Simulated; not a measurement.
**How ZrAsPb (model structure) absorbs and reflects light**

What colour and refractive index does ZrAsPb (model structure) have at this level of theory? The cell was made here by substitution or stacking, whether or not such a phase is known. It was built so: All Ge replaced by Pb and Sb replaced by As in the P4/nmm structure of ZrGeSb.

Program: an electronic-structure code. Level of theory: DFT, PBE, plane-wave PAW, default files, scalar-relativistic, independent-particle optical response without local fields. Results are calculated unless marked as measured.

Most raw output is cut from this account.

## (1) The starting structure

The structure is tetragonal, space group P4/nmm (No. 129). The conventional cell has a = 3.869 Å, b = 3.869 Å, c = 8.824 Å, α = 90.00°, β = 90.00°, γ = 90.00°. Nearest to Pb lie 4 Pb at 2.74 Å and 4 Zr at 2.93 Å. Nearest to Zr lie 4 Pb at 2.93 Å and 5 As at 3.00 to 3.20 Å. Nearest to As lie 5 Zr at 3.00 to 3.20 Å. All Ge replaced by Pb and Sb replaced by As in the P4/nmm structure of ZrGeSb. Farther neighbours are not listed.

## (2) Relaxation

Spectra hang on bond lengths, so the cell is first brought to its minimum.

This step: DFT, PBE, plane-wave PAW, default files, scalar-relativistic, relaxation.

The input, input.yaml:

```yaml
crystal:
  lattice:
    - [3.86917905, 0.0, 0.0]
    - [0.0, 3.86917905, 0.0]
    - [0.0, 0.0, 8.82358829]
  atoms:
    - { symbol: Pb, position: [0.0, 0.0, 0.0] }
    - { symbol: Pb, position: [0.5, 0.5, 0.0] }
    - { symbol: Zr, position: [0.0, 0.5, 0.75058929] }
    - { symbol: Zr, position: [0.5, 0.0, 0.24941071] }
    - { symbol: As, position: [0.0, 0.5, 0.38832534] }
    - { symbol: As, position: [0.5, 0.0, 0.61167466] }
kpoints:
  mp_grid: { grid: [6, 6, 3] }
scf:
  occupations: { method: fermi_dirac, width: 0.05 }
hamiltonian:
  xc: pbe
  pseudopotentials: { kind: paw }
output:
  forces: true
  stress: true
relax:
  f_tol: 0.02
  max_steps: 50
  cell: {}
```

Run with:

```sh
> dft run input.yaml --threads 2 --pin off --max-ram 5120MiB --backend cpu --events-out ev --progress --plain --runs-dir out
```

Wall time 47 s (2 threads of Arm Neoverse V2, shared host); peak memory 0.51 GiB; 92 s of CPU time.

Relaxation path:

| step | energy less that of the first step (eV) | largest force component (eV/Å) | pressure (GPa) | volume (Å³) |
| --- | --- | --- | --- | --- |
| 1 | 0.0000 | 4.4784 | 10.45 | 132.09 |
| 2 | -1.5010 | 1.9099 | 2.59 | 137.95 |
| 3 | -2.1238 | 0.6586 | 2.29 | 137.11 |
| 4 | -2.2187 | 0.3605 | 0.87 | 139.51 |
| 5 | -2.2642 | 0.0647 | 0.75 | 140.76 |
| 6 | -2.2829 | 0.1348 | -0.22 | 142.76 |
| 7 | -2.3423 | 0.0405 | -1.37 | 146.11 |
| 8 | -2.3423 | 0.2339 | -0.36 | 143.82 |
| 9 | -2.3594 | 0.0399 | -0.30 | 144.27 |
| 10 | -2.3620 | 0.0574 | 0.10 | 143.63 |
| 11 | -2.3628 | 0.0167 | 0.14 | 143.88 |
| 12 | -2.3629 | 0.0036 | -0.01 | 144.17 |
| 13* | -2.3658 | 0.0037 | 0.01 | 144.17 |

Relaxation steps marked * repeat the geometry before them on a plane-wave basis chosen anew for their cell, so energy and pressure can jump there. Relaxation step 8 was tried and not accepted.

The run keeps the 16 symmetry operations that it works with, so distortions that break them were not tested.

| conventional cell, symmetrised | before | after | change |
| --- | --- | --- | --- |
| a (Å) | 3.869 | 4.115 | +6.4 % |
| b (Å) | 3.869 | 4.115 | +6.4 % |
| c (Å) | 8.824 | 8.514 | -3.5 % |
| volume (Å³/atom) | 22.02 | 24.03 | +9.1 % |

The atoms that moved most (Å, as changes of fractional coordinates times the final cell):

| atom | dx | dy | dz | length |
| --- | --- | --- | --- | --- |
| Zr4 | 0.000 | 0.000 | 0.772 | 0.772 |
| Zr3 | 0.000 | 0.000 | -0.772 | 0.772 |
| As6 | 0.000 | 0.000 | 0.322 | 0.322 |
| As5 | 0.000 | 0.000 | -0.322 | 0.322 |

Final coordinates:

```cif
data_structure
_symmetry_space_group_name_H-M 'P 1'
_symmetry_Int_Tables_number 1
_cell_length_a 4.1150
_cell_length_b 4.1150
_cell_length_c 8.5142
_cell_angle_alpha 90.000
_cell_angle_beta 90.000
_cell_angle_gamma 90.000
_cell_volume 144.17
loop_
_atom_site_label
_atom_site_type_symbol
_atom_site_fract_x
_atom_site_fract_y
_atom_site_fract_z
_atom_site_occupancy
Pb1 Pb 0.00000 0.00000 0.00000 1
Pb2 Pb 0.50000 0.50000 0.00000 1
Zr3 Zr 0.00000 0.50000 0.65997 1
Zr4 Zr 0.50000 0.00000 0.34003 1
As5 As 0.00000 0.50000 0.35050 1
As6 As 0.50000 0.00000 0.64950 1
```

The relaxation ends with a largest force component of 0.0037 eV/Å and a pressure of 0.01 GPa.

## (3) Ground state and bands

The self-consistent density comes first; it also tells whether there is a gap, which decides the occupations and the need for a Drude term.

This step: DFT, PBE, plane-wave PAW, default files, scalar-relativistic, ground state.

The input, input.yaml:

```yaml
crystal:
  lattice:
    - [4.1149962665, 0.0, 0.0]
    - [0.0, 4.1149962665, 0.0]
    - [0.0, 0.0, 8.5142413807]
  atoms:
    - { symbol: Pb, position: [0.0, 0.0, 0.0] }
    - { symbol: Pb, position: [0.5, 0.5, 0.0] }
    - { symbol: Zr, position: [0.0, 0.5, 0.6599702424] }
    - { symbol: Zr, position: [0.5, 0.0, 0.3400297576] }
    - { symbol: As, position: [0.0, 0.5, 0.3504979876] }
    - { symbol: As, position: [0.5, 0.0, 0.6495020124] }
kpoints:
  mp_grid: { grid: [6, 6, 3] }
  band_path:
    path:
      - [[0.0, 0.0, 0.0], [0.0, 0.5, 0.0], [0.5, 0.5, 0.0], [0.0, 0.0, 0.0], [0.0, 0.0, 0.5], [0.0, 0.5, 0.5], [0.5, 0.5, 0.5], [0.0, 0.0, 0.5]]
      - [[0.0, 0.5, 0.0], [0.0, 0.5, 0.5]]
      - [[0.5, 0.5, 0.0], [0.5, 0.5, 0.5]]
    npoints: 7
scf:
  occupations: { method: fermi_dirac, width: 0.05 }
  n_extra_bands: 10
hamiltonian:
  xc: pbe
  pseudopotentials: { kind: paw }
output:
  forces: true
  stress: true
  populations: true
  write_bands: true
```

Elapsed: 10 s, on 2 threads; peak memory 0.59 GiB.

This step gave:

```
free energy         : -41894.7533 eV
Fermi energy        : 12.66 eV
electrons           : 82
symmetry operations : 16
pressure            : 0.008550 GPa
volume              : 144.2 Å³
gap on the path     : 0 eV
```

There are states at the Fermi level within the smearing, so the occupations stay smeared and the carriers get a Drude term. The cell is left with a pressure of 0.0 GPa after its relaxation.

The electronic bands at the labelled points (eV, zero at the Fermi level; # counts the bands kept):

| point | #11 | #12 | #13 | #14 | #15 | #16 | #17 | #18 |
| --- | --- | --- | --- | --- | --- | --- | --- | --- |
| Γ | -1.32 | -1.00 | -0.91 | -0.91 | 0.23 | 0.78 | 1.05 | 1.12 |
| 0.43 of the way | -1.30 | -0.80 | -0.13 | -0.06 | 0.97 | 1.12 | 1.17 | 1.36 |
| X | 0.10 | 0.10 | 0.45 | 0.45 | 1.22 | 1.22 | 1.60 | 1.60 |
| 0.43 of the way | -2.00 | -2.00 | 0.09 | 0.09 | 0.85 | 0.85 | 1.58 | 1.58 |
| M | -2.32 | -2.32 | 0.02 | 0.02 | 0.51 | 0.51 | 1.51 | 1.51 |
| 0.57 of the way | -2.50 | 0.11 | 0.74 | 0.77 | 0.83 | 0.95 | 1.01 | 1.45 |
| Γ | -1.32 | -1.00 | -0.91 | -0.91 | 0.23 | 0.78 | 1.05 | 1.12 |
| 0.57 of the way | -1.67 | -0.55 | -0.52 | -0.50 | -0.50 | 0.23 | 0.78 | 0.95 |
| Z | -1.80 | -1.67 | -0.36 | -0.13 | -0.13 | 0.23 | 0.55 | 0.55 |
| 0.43 of the way | -1.74 | -0.77 | -0.48 | -0.25 | 0.17 | 0.41 | 0.95 | 1.76 |
| R | -0.72 | -0.72 | 0.71 | 0.71 | 1.42 | 1.42 | 2.18 | 2.18 |
| 0.43 of the way | -1.86 | -1.86 | -0.52 | -0.52 | 1.33 | 1.33 | 1.62 | 1.62 |
| A | -2.01 | -2.01 | -1.55 | -1.55 | 1.38 | 1.38 | 1.70 | 1.70 |
| 0.43 of the way | -1.91 | -1.36 | -0.70 | -0.32 | 1.34 | 1.34 | 1.37 | 1.37 |
| Z | -1.80 | -1.67 | -0.36 | -0.13 | -0.13 | 0.23 | 0.55 | 0.55 |
| jump to X | 0.10 | 0.10 | 0.45 | 0.45 | 1.22 | 1.22 | 1.60 | 1.60 |
| 0.43 of the way | -0.32 | -0.32 | 0.54 | 0.54 | 1.34 | 1.34 | 1.80 | 1.80 |
| R | -0.72 | -0.72 | 0.71 | 0.71 | 1.42 | 1.42 | 2.18 | 2.18 |
| jump to M | -2.32 | -2.32 | 0.02 | 0.02 | 0.51 | 0.51 | 1.51 | 1.51 |
| 0.43 of the way | -2.04 | -2.04 | -0.79 | -0.79 | 1.20 | 1.20 | 1.49 | 1.49 |
| A | -2.01 | -2.01 | -1.55 | -1.55 | 1.38 | 1.38 | 1.70 | 1.70 |

## (4) Spectrum

The spectrum is a sum over vertical transitions between filled and empty bands at the fixed density, so many empty bands are needed.

This step: DFT, PBE, plane-wave PAW, default files, scalar-relativistic, independent-particle optical response without local fields.

input.yaml, the sections that differ from step 3:

```yaml
kpoints:
  mp_grid: { grid: [7, 7, 4] }
scf:
  occupations: { method: fermi_dirac, width: 0.1 }
output:
  optics:
    e_range: [0, 25]
    de: 0.05
    sigma: 0.2
    drude_damping: 0.2
    nscf_kmesh: { grid: [8, 8, 4] }
    bands: auto
# crystal, hamiltonian: as in step 3
```

Wall time 6.5 min (2 threads); peak memory 3.3 GiB; 11 min of CPU time.

This step gave:

| Property | Result |
| --- | --- |
| main peak of the optical conductivity above 1 eV, first axis | 2.941 eV |
| centre of weight of the strongest loss peak in the window | 15.00 eV |
| Drude plasma energy, first axis | 5.445 eV |
| bands summed | 187 |
| spectra valid up to | 45.97 eV |
| program's estimate of the k-sum error in Im epsilon | 0.16 % |
| electrons in the f-sum | 69.21 |

The Im ε has structure finer than the step of the table below, so its rows give means over 0.5 eV, whole bins alone (the curve runs from 0.3 to 25 eV). Peaks (eV: height): E ∥ x or y 1.90: 30.6.

Im ε against photon energy; means over each step:

| photon energy (eV) | E ∥ x or y | E ∥ z |
| --- | --- | --- |
| 1.0 | 39.9 | 39.8 |
| 1.5 | 25.7 | 24.1 |
| 2.0 | 29.1 | 16.5 |
| 2.5 | 24.8 | 14.8 |
| 3.0 | 20.6 | 13.3 |
| 3.5 | 14.7 | 11.9 |
| 4.0 | 10.6 | 11.4 |
| 4.5 | 9.10 | 8.96 |
| 5.0 | 7.13 | 7.02 |
| 5.5 | 5.47 | 6.03 |
| 6.0 | 5.10 | 5.54 |
| 6.5 | 4.66 | 4.54 |
| 7.0 | 3.01 | 3.14 |
| 7.5 | 1.99 | 2.22 |
| 8.0 | 1.94 | 2.27 |
| 8.5 | 2.00 | 2.14 |
| 9.0 | 1.59 | 1.90 |
| 9.5 | 1.34 | 1.78 |
| 10.0 | 1.24 | 1.64 |
| 10.5 | 1.33 | 1.61 |
| 11.0 | 1.22 | 1.68 |
| 11.5 | 1.05 | 1.55 |
| 12.0 | 0.974 | 1.37 |
| 12.5 | 0.881 | 1.02 |
| 13.0 | 0.626 | 0.916 |
| 13.5 | 0.475 | 0.726 |
| 14.0 | 0.379 | 0.526 |
| 14.5 | 0.308 | 0.362 |
| 15.0 | 0.275 | 0.290 |
| 15.5 | 0.239 | 0.239 |
| 16.0 | 0.245 | 0.231 |
| 16.5 | 0.249 | 0.249 |
| 17.0 | 0.293 | 0.310 |
| 17.5 | 0.327 | 0.367 |
| 18.0 | 0.319 | 0.337 |
| 18.5 | 0.361 | 0.297 |
| 19.0 | 0.335 | 0.272 |
| 19.5 | 0.304 | 0.258 |
| 20.0 | 0.299 | 0.260 |
| 20.5 | 0.317 | 0.357 |
| 21.0 | 0.349 | 0.457 |
| 21.5 | 0.298 | 0.235 |
| 22.0 | 0.251 | 0.210 |
| 22.5 | 0.250 | 0.213 |
| 23.0 | 0.231 | 0.206 |
| 23.5 | 0.232 | 0.220 |
| 24.0 | 0.265 | 0.260 |
| 24.5 | 0.243 | 0.262 |

Re ε against photon energy:

| photon energy (eV) | E ∥ x or y | E ∥ z |
| --- | --- | --- |
| 1 | -14.5 | -36.9 |
| 2 | -0.105 | -8.57 |
| 3 | -7.02 | -4.50 |
| 4 | -7.30 | -3.84 |
| 5 | -6.21 | -4.68 |
| 6 | -4.03 | -3.81 |
| 7 | -4.25 | -3.55 |
| 8 | -2.19 | -1.80 |
| 9 | -1.94 | -1.37 |
| 10 | -1.15 | -0.992 |
| 11 | -0.977 | -0.800 |
| 12 | -0.674 | -0.959 |
| 13 | -0.650 | -0.699 |
| 14 | -0.290 | -0.524 |
| 15 | 0.0284 | -0.134 |
| 16 | 0.293 | 0.192 |
| 17 | 0.495 | 0.451 |
| 18 | 0.569 | 0.442 |
| 19 | 0.592 | 0.563 |
| 20 | 0.697 | 0.718 |
| 21 | 0.749 | 0.609 |
| 22 | 0.799 | 0.757 |
| 23 | 0.879 | 0.872 |
| 24 | 0.993 | 0.992 |
| 25 | 1.07 | 1.04 |

The refractive index n and extinction k by photon energy:

| photon energy (eV) | n, E ∥ x or y | k, E ∥ x or y | n, E ∥ z | k, E ∥ z |
| --- | --- | --- | --- | --- |
| 1 | 3.73 | 5.34 | 2.79 | 6.69 |
| 2 | 3.86 | 3.88 | 2.21 | 3.67 |
| 3 | 2.74 | 3.81 | 2.18 | 3.04 |
| 4 | 1.66 | 3.17 | 2.05 | 2.83 |
| 5 | 1.27 | 2.80 | 1.37 | 2.56 |
| 6 | 1.10 | 2.29 | 1.21 | 2.30 |
| 7 | 0.683 | 2.17 | 0.756 | 2.03 |
| 8 | 0.609 | 1.60 | 0.748 | 1.54 |
| 9 | 0.523 | 1.49 | 0.704 | 1.37 |
| 10 | 0.515 | 1.19 | 0.681 | 1.21 |
| 11 | 0.532 | 1.12 | 0.729 | 1.15 |
| 12 | 0.506 | 0.964 | 0.610 | 1.15 |
| 13 | 0.353 | 0.880 | 0.481 | 0.964 |
| 14 | 0.304 | 0.618 | 0.333 | 0.797 |
| 15 | 0.390 | 0.352 | 0.304 | 0.476 |
| 16 | 0.581 | 0.213 | 0.496 | 0.233 |
| 17 | 0.732 | 0.201 | 0.706 | 0.218 |
| 18 | 0.781 | 0.201 | 0.705 | 0.236 |
| 19 | 0.798 | 0.209 | 0.771 | 0.177 |
| 20 | 0.853 | 0.175 | 0.860 | 0.148 |
| 21 | 0.887 | 0.196 | 0.837 | 0.302 |
| 22 | 0.904 | 0.138 | 0.879 | 0.121 |
| 23 | 0.946 | 0.121 | 0.940 | 0.108 |
| 24 | 1.01 | 0.135 | 1.00 | 0.129 |
| 25 | 1.04 | 0.112 | 1.03 | 0.114 |

Values under 1 per cm are given as 1. The absorption coefficient by photon energy:

| photon energy (eV) | E ∥ x or y (1/cm) | E ∥ z (1/cm) |
| --- | --- | --- |
| 0.500 | 5.2e5 | 6.5e5 |
| 1.000 | 5.4e5 | 6.8e5 |
| 1.500 | 5.2e5 | 7.3e5 |
| 2.000 | 7.9e5 | 7.4e5 |
| 2.500 | 9.7e5 | 7.8e5 |
| 3.000 | 1.2e6 | 9.3e5 |
| 3.500 | 1.3e6 | 9.9e5 |
| 4.000 | 1.3e6 | 1.1e6 |
| 4.500 | 1.3e6 | 1.2e6 |
| 5.000 | 1.4e6 | 1.3e6 |
| 5.500 | 1.4e6 | 1.3e6 |
| 6.000 | 1.4e6 | 1.4e6 |
| 6.500 | 1.6e6 | 1.5e6 |
| 7.000 | 1.5e6 | 1.4e6 |
| 7.500 | 1.4e6 | 1.3e6 |
| 8.000 | 1.3e6 | 1.2e6 |
| 8.500 | 1.3e6 | 1.3e6 |
| 9.000 | 1.4e6 | 1.2e6 |
| 9.500 | 1.3e6 | 1.2e6 |
| 10.000 | 1.2e6 | 1.2e6 |
| 10.500 | 1.2e6 | 1.2e6 |
| 11.000 | 1.3e6 | 1.3e6 |
| 11.500 | 1.2e6 | 1.3e6 |
| 12.000 | 1.2e6 | 1.4e6 |
| 12.500 | 1.2e6 | 1.3e6 |
| 13.000 | 1.2e6 | 1.3e6 |
| 13.500 | 1.0e6 | 1.2e6 |
| 14.000 | 8.8e5 | 1.1e6 |
| 14.500 | 6.9e5 | 9.3e5 |
| 15.000 | 5.3e5 | 7.2e5 |
| 15.500 | 4.0e5 | 5.0e5 |
| 16.000 | 3.5e5 | 3.8e5 |
| 16.500 | 3.1e5 | 3.4e5 |
| 17.000 | 3.5e5 | 3.8e5 |
| 17.500 | 3.9e5 | 4.6e5 |
| 18.000 | 3.7e5 | 4.3e5 |
| 18.500 | 4.2e5 | 3.8e5 |
| 19.000 | 4.0e5 | 3.4e5 |
| 19.500 | 3.6e5 | 3.2e5 |
| 20.000 | 3.5e5 | 3.0e5 |
| 20.500 | 3.7e5 | 4.0e5 |
| 21.000 | 4.2e5 | 6.4e5 |
| 21.500 | 3.7e5 | 3.0e5 |
| 22.000 | 3.1e5 | 2.7e5 |
| 22.500 | 3.1e5 | 2.7e5 |
| 23.000 | 2.8e5 | 2.5e5 |
| 23.500 | 2.8e5 | 2.7e5 |
| 24.000 | 3.3e5 | 3.1e5 |
| 24.500 | 3.0e5 | 3.3e5 |
| 25.000 | 2.8e5 | 2.9e5 |

Reflectivity at normal incidence against photon energy; read off at these points:

| photon energy (eV) | E ∥ x or y (%) | E ∥ z (%) |
| --- | --- | --- |
| 0.50 | 86.3 | 89.4 |
| 1.00 | 70.7 | 81.1 |
| 1.50 | 56.4 | 71.8 |
| 2.00 | 60.0 | 62.8 |
| 2.50 | 60.2 | 54.4 |
| 3.00 | 61.6 | 55.0 |
| 3.40 | 63.4 | 51.2 |
| 3.50 | 63.3 | 51.2 |
| 4.00 | 61.2 | 52.7 |
| 4.50 | 57.6 | 54.8 |
| 5.00 | 60.9 | 55.0 |
| 5.50 | 57.3 | 49.6 |
| 6.00 | 54.4 | 52.3 |
| 6.50 | 58.9 | 54.0 |
| 7.00 | 63.8 | 58.0 |
| 7.40 | 65.0 | 57.9 |
| 7.50 | 64.6 | 56.1 |
| 8.00 | 52.7 | 44.8 |
| 8.50 | 49.2 | 44.8 |
| 9.00 | 53.9 | 40.9 |
| 9.50 | 49.1 | 38.0 |
| 10.00 | 44.5 | 36.4 |
| 10.50 | 36.2 | 30.9 |
| 11.00 | 41.0 | 32.5 |
| 11.50 | 40.4 | 33.5 |
| 12.00 | 36.7 | 37.8 |
| 12.50 | 40.3 | 39.7 |
| 13.00 | 45.8 | 38.4 |
| 13.15 | 46.4 | 39.6 |
| 13.50 | 43.4 | 42.1 |
| 14.00 | 41.7 | 44.8 |
| 14.25 | 38.7 | 46.6 |
| 14.50 | 34.3 | 44.9 |
| 15.00 | 24.1 | 36.9 |
| 15.50 | 15.7 | 25.5 |
| 16.00 | 8.66 | 13.4 |
| 16.50 | 5.59 | 7.39 |
| 17.00 | 3.69 | 4.53 |
| 17.50 | 3.52 | 4.95 |
| 18.00 | 2.75 | 4.81 |
| 18.50 | 2.61 | 3.78 |
| 19.00 | 2.58 | 2.64 |
| 19.50 | 1.90 | 1.93 |
| 20.00 | 1.51 | 1.19 |
| 20.50 | 1.21 | 1.23 |
| 21.00 | 1.41 | 3.40 |
| 21.50 | 1.40 | 1.65 |
| 22.00 | 0.774 | 0.829 |
| 22.50 | 0.624 | 0.569 |
| 23.00 | 0.465 | 0.406 |
| 23.50 | 0.359 | 0.336 |
| 24.00 | 0.449 | 0.415 |
| 24.50 | 0.351 | 0.439 |
| 25.00 | 0.342 | 0.334 |

From ε follow the optical constants at some laser and lamp lines:

| wavelength (nm) | n xy | k xy | R (%) xy | 1/α xy | n z | k z | R (%) z | 1/α z |
| --- | --- | --- | --- | --- | --- | --- | --- | --- |
| 1550 | 3.76 | 6.319 | 76.0 | 20 nm | 3.13 | 8.464 | 85.9 | 15 nm |
| 1064 | 3.48 | 4.815 | 67.8 | 18 nm | 2.74 | 5.825 | 77.1 | 15 nm |
| 633 | 3.95 | 3.844 | 59.8 | 13 nm | 2.22 | 3.752 | 63.7 | 13 nm |
| 532 | 3.43 | 3.814 | 59.8 | 11 nm | 2.33 | 3.171 | 55.9 | 13 nm |
| 405 | 2.66 | 3.820 | 62.0 | 8.4 nm | 2.14 | 2.979 | 54.3 | 11 nm |
| 365 | 2.14 | 3.680 | 63.4 | 7.9 nm | 2.17 | 2.780 | 51.2 | 10 nm |
| 308 | 1.65 | 3.151 | 61.1 | 7.8 nm | 2.03 | 2.844 | 53.0 | 8.6 nm |

A polished face would reflect 59 % of daylight and look light grey (CIE x = 0.316, y = 0.330 under D65).

## (5) Summary of results

```
gap on the path                                                       : 0 eV
main peak of the optical conductivity above 1 eV, first axis          : 2.94 eV
Drude plasma energy, first axis                                       : 5.45 eV
centre of weight of the strongest loss peak in the window, first axis : 15.0 eV
```

**Reading.** At this level (PBE, independent particles) ZrAsPb is a metal with a Drude plasma energy of 5.4 eV along x, 5.4 eV along y and 6.4 eV along z; it reflects 60 % at 550 nm for E ∥ x. The cell grew by 9.1 % in volume. Along x the bare Drude plasma energy is 5.4 eV; Re ε first rises through zero at 1.50 eV, far lower, because interband transitions screen the carriers. Im ε is 24 there, so the loss peak at that energy is weak. The strongest loss structure up to 25 eV has its centre of weight at 15.0 eV; a free-electron gas of the 69.2 electrons in the f-sum would put its plasmon at 25.7 eV. A polished face would reflect 59 % of daylight and look light grey (CIE x = 0.316, y = 0.330 under D65). In the base run ε includes the program's bounded estimate of what the bands above those summed add. The carriers' damping of 0.2 eV is typed, not computed; at 0.8 eV the carriers give 23 % of Im ε along the first axis; the rest comes from the sum over bands, which at low energy also holds close bands and the noise of the mesh. Spin-orbit coupling is left out although heavy atoms are present. The Fermi-Dirac width of 0.1 eV acts as an electron temperature of 1200 K in the carriers' term.

[Logs are printed without paths, hosts, clocks, repeated set-up lines and the standing remarks that a program may print on its own settings, such as how far it seeks lower states.]

[Hosts, paths, dates, database ids (printed as entryN), source tags and the programs' standing remarks are cut or masked in the printed files.]
